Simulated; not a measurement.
# BP (F-43m): Rb_B, q = −2, part 2 of 2

One charge state (−2) of a substitutional impurity in BP (F-43m), run in a cell of 54 host atoms with 1 B taken out and 1 Rb put in.

Plane-wave PAW DFT, r2SCAN; relaxation and single points of a defect supercell at fixed charge in a uniform background.

So far: Set-up; Relaxation, r2SCAN.

### Step 3. Levels and charges at this geometry

Level of this step: plane-wave PAW DFT, r2SCAN; single point of a charged defect supercell on the structure relaxed with r2SCAN; PAW set soft_1.

This run also reports how far each state near the gap is spread.

qm2.point/input.yaml reads:

```yaml
crystal:
  checkpoint: "../qm2.relax.run"
  host: checkpoint
total_charge: -2
basis:
  ecutwfc: 500
  xc_grid: 2
hamiltonian:
  xc: r2scan
  pseudopotentials: { kind: paw, paw: { folder: soft_1 } }
kpoints:
  mp_grid: { grid: [2, 2, 2], shift: [0.5, 0.5, 0.5] }
scf:
  occupations: { method: fixed }
  max_iter: 60
output:
  forces: true
  eigenvalues: true
  charged_corrections:
    epsilon: 9.31
    static_epsilon: 9.42
    defect_position: [0.666667, 0.333333, 0.666667]
  eigenstates: { localisation: true }
  populations: true
checkpoint:
  read: "../qm2.relax.run"
  write: "../qm2.point.run"
  compress: false
  write_wavefunctions: false
  write_every: 100000
```

Command:

```
$ dft run input.yaml --threads 4 --pin off --max-ram 7536MiB --backend cpu --events-out ev --progress --plain --runs-dir out
```

Numbers of over 12 decimals in the logs are rounded to 6 here.

The program printed:

```text
[...]
crystal.checkpoint: the structure is that of <dir>, a `relax` run, at its step 11: its result, under r2scan at a charge of -2 e; 54 atoms read, 0 with a starting moment; crystal.structure_sha256 for this input is
[...]
Crystal: 54 atoms, lattice volume = 630.129 Å³
Basis set: ecut = 500 eV, 16049 PW (Γ), exchange–correlation on 144×144×144 points (8 copies of the dense FFT grid, shifted against one another)
Bands: 166, of which v1, the nominal top of the filled ones, is band 112 counted from 1 (111 counted from 0)
Symmetry: 1 space group operations
[...]
k-points: 4 of 8 (time reversal used)
[...]
SCF iter   1: F=—  HF=-27840.459389 eV  |F-HF|=—  |Δ(HF+E_count)|=         —  Δρ=6.54e-7  dr2=2.51e-9  dr2_τ=6.27e-11  ethr=3.56e-12  ⟨swp⟩=3.0  Hψ=1553  notcnv=0
[...]
SCF iter   2: F=-27840.459389 eV  HF=-27840.459389 eV  |F-HF|=4.95e-10  |Δ(HF+E_count)|=  7.64e-10  Δρ=4.07e-7  dr2=9.44e-10  dr2_τ=2.22e-11  ethr=1.12e-12  ⟨swp⟩=2.0  Hψ=1128  notcnv=0
SCF 1 converged in 2 iterations: F = -27840.459389 eV  dr2 = 9.44e-10
[...]
SCF converged after 2 iterations
Free energy (F): -27840.459389 eV
[...]
Internal energy: -27840.459389 eV  (E = F + TS)
E sigma→0 (E₀):  -27840.459389 eV
Fermi energy:    10.587512 eV
[...]
--- Forces (eV/Å), atoms counted from 1 ---
  atom   1  B     -0.00078568    -0.00143354     0.00084064
  atom   2  P     -0.00470472     0.00208221    -0.00534985
  [... 6 atoms left out ...]
  atom   9  B      0.00273511     0.00386511    -0.00007047
  [... 12 atoms left out ...]
  atom  22  P     -0.00170573    -0.00018728    -0.00023708
  [... 1 atom left out ...]
  atom  24  P      0.00144688     0.00164886    -0.00006862
  [... 3 atoms left out ...]
  atom  28  P      0.01069933    -0.00834437     0.00957846
  [... 6 atoms left out ...]
  atom  35  B      0.00144288    -0.00179160     0.00223193
  [... 4 atoms left out ...]
  atom  40  P      0.00132649    -0.00131975    -0.00175444
  [... 4 atoms left out ...]
  atom  45  B      0.00329284     0.00031685    -0.00010155
  [... 1 atom left out ...]
  atom  47  Rb    -0.00904375     0.01116953    -0.00752013
  [... 3 atoms left out ...]
  atom  51  B      0.00120827    -0.00011398    -0.00024303
  [... 1 atom left out ...]
  atom  53  B      0.00040374    -0.00222499     0.00060458
  [... 1 atom left out ...]
  max |Σ_I F_I| component: 1.41e-3 eV/Å
--- Charged-cell corrections in eV (Makov–Payne, q = -2.000 e, ε = 9.310 of the electrons, 9.420 with the ions) ---
[...]
E_corr1          = +1.042146  (monopole, q²α_M/2εL)
  F Makov-Payne    = n/a  (the rows are of the electrons' constant alone; dft place-levels tells what screens the charge)
[...]
--- Band table (eV) ---
[...]
[... further k-points left out ...]
--- Löwdin populations: 54 sites ---
  site symbol       q [e]
     0      B      3.6638
     1      P      4.2303
  [... 6 atoms left out ...]
     8      B      3.7401
  [... 12 atoms left out ...]
    21      P      4.6609
  [... 1 atom left out ...]
    23      P      4.6764
  [... 3 atoms left out ...]
    27      P      4.8168
  [... 6 atoms left out ...]
    34      B      3.6989
  [... 4 atoms left out ...]
    39      P      4.6764
  [... 4 atoms left out ...]
    44      B      3.7419
  [... 1 atom left out ...]
    46     Rb      8.1111
  [... 3 atoms left out ...]
    50      B      3.6989
  [... 1 atom left out ...]
    52      B      3.7028
  [... 1 atom left out ...]
  spilling = 0.010186 (of n_electrons = 224.000000)
```

Run time: 23 s. Hardware: 4 threads of Arm Neoverse V1, shared host; peak memory 2.6 GiB; 90 s of CPU time.

From eigenstates.tsv, first k-point; energies on the run's zero. The participation number counts the atoms that a state is spread over, of 54; bands count from 0.

```
spin  band  energy (eV)  occupation  participation  largest share on  share
both   106        8.617        2.00           17.4               P28   0.17
both   107        8.850        2.00           42.8               P24   0.05
both   108        8.987        2.00           49.4               P40   0.03
both   109        9.899        2.00           14.1               P22   0.22
both   110       10.167        2.00           20.6               P40   0.13
both   111       10.171        2.00           14.3               P28   0.22
both   112       11.352        0.00           49.4               P34   0.03
both   113       11.372        0.00           48.0               B27   0.03
both   114       11.470        0.00           47.5               P14   0.04
both   115       11.627        0.00           42.9               P48   0.04
both   116       11.681        0.00           42.4               P48   0.04
```

Under r2SCAN at the first k-point of a 2×2×2 shifted mesh, the highest filled state is spread over 14 of 54 atoms, and the lowest empty one, 1.18 eV above it, is spread over 49 of 54 atoms.

Löwdin populations of the atoms near the centre, and their excess over far atoms of the same element, which can also hold differences between inequivalent host sites (the log counts sites from 0):

```
atom  distance from the centre (Å)  electrons  excess
Rb47                          0.59      8.111       -
 P28                          2.13      4.817   0.535
 P40                          2.78      4.676   0.394
 P24                          2.78      4.676   0.394
 P22                          2.80      4.661   0.379
 B51                          3.23      3.699   0.039
 B35                          3.23      3.699   0.039
 B53                          3.23      3.703   0.043
```

From the caveats of place-levels on the r2SCAN run of this state at a 2×2×2 shifted mesh, each cut to its opening words:

- charge −2: it parts from the run at its places by a charge that spreads by about 2 Å along one vector (1.4 Å or more is wide), by its potential at epsilon 9.31, taken for [...]
- charge −2: a band-filling correction moves a carrier to the host's band edge, which changes its energy by -0.098 eV
- charge −2: its alignment with the host at atomic sites is doubtful: the mean over the far sites moves by +0.2104 eV from their farther parts to their nearer, more than [...]

### Step 4. Results

| Item | Value |
| --- | --- |
| charge | −2 |
| total moment | none, the run has no spin polarisation |
| energy gained in the first finished relaxation of this state as set up | 17.98 eV, from the randomly displaced start |
| largest displacement from the ideal sites | 0.84 Å |
| neighbours of Rb47 | P 2.66, P 2.67, P 2.67, P 2.71, B 2.80, B 2.81, B 2.81 Å |
| move of Rb47 off its site | 0.59 Å |
| highest filled state at the first k-point | spread over 14 of 54 atoms |
| lowest empty state at the first k-point | 1.18 eV above it, spread over 49 of 54 atoms |

**Reading.** At charge −2 the cell relaxes by 17.98 eV from its start (a figure that depends in part on that start) in its first finished relaxation; after the last one (r2SCAN) atoms stand up to 0.84 Å from the ideal sites; at the first k-point the highest filled state is spread over 14 of 54 atoms and the lowest empty one lies 1.18 eV above it. place-levels (r2SCAN) holds charge −2 at 0 μB (lowest) and 2 μB (0.86 eV over the lowest), and puts (−1/−2) at 1.49 eV (with band filling) above the valence top, with a gap of 1.41 eV. The energy fell by 17.982 eV from the randomly displaced start; against the sites as typed, P22 ends farthest off, by 0.84 Å, once the mean shift is taken out. Against a neutral run at the same places, place-levels reads the difference in charge as wide (1.97 Å where it is widest against the cell, wide from 1.36 Å); the carrier so read can be that of either run. Under r2SCAN at a 2×2×2 shifted mesh, the place-levels run that reads this state adds a band-filling term of -0.10 eV, which it does where it finds carriers beyond a band edge of the host. What this leaves open: r2SCAN makes the gap too small and tends to spread out bound carriers.

[Logs are printed without paths, hosts, clocks, repeated set-up lines and the standing remarks that a program may print on its own settings, such as how far it seeks lower states.]

[Hosts, paths, dates, database ids (printed as entryN), source tags and the programs' standing remarks are cut or masked in the printed files.]

[A defect's name tells the site on which it was built; relaxed atoms can leave that site.]

[For some hosts the program warned that the k-mesh of the response run may be too coarse for force constants and the static dielectric constant; such warnings are not shown here.]
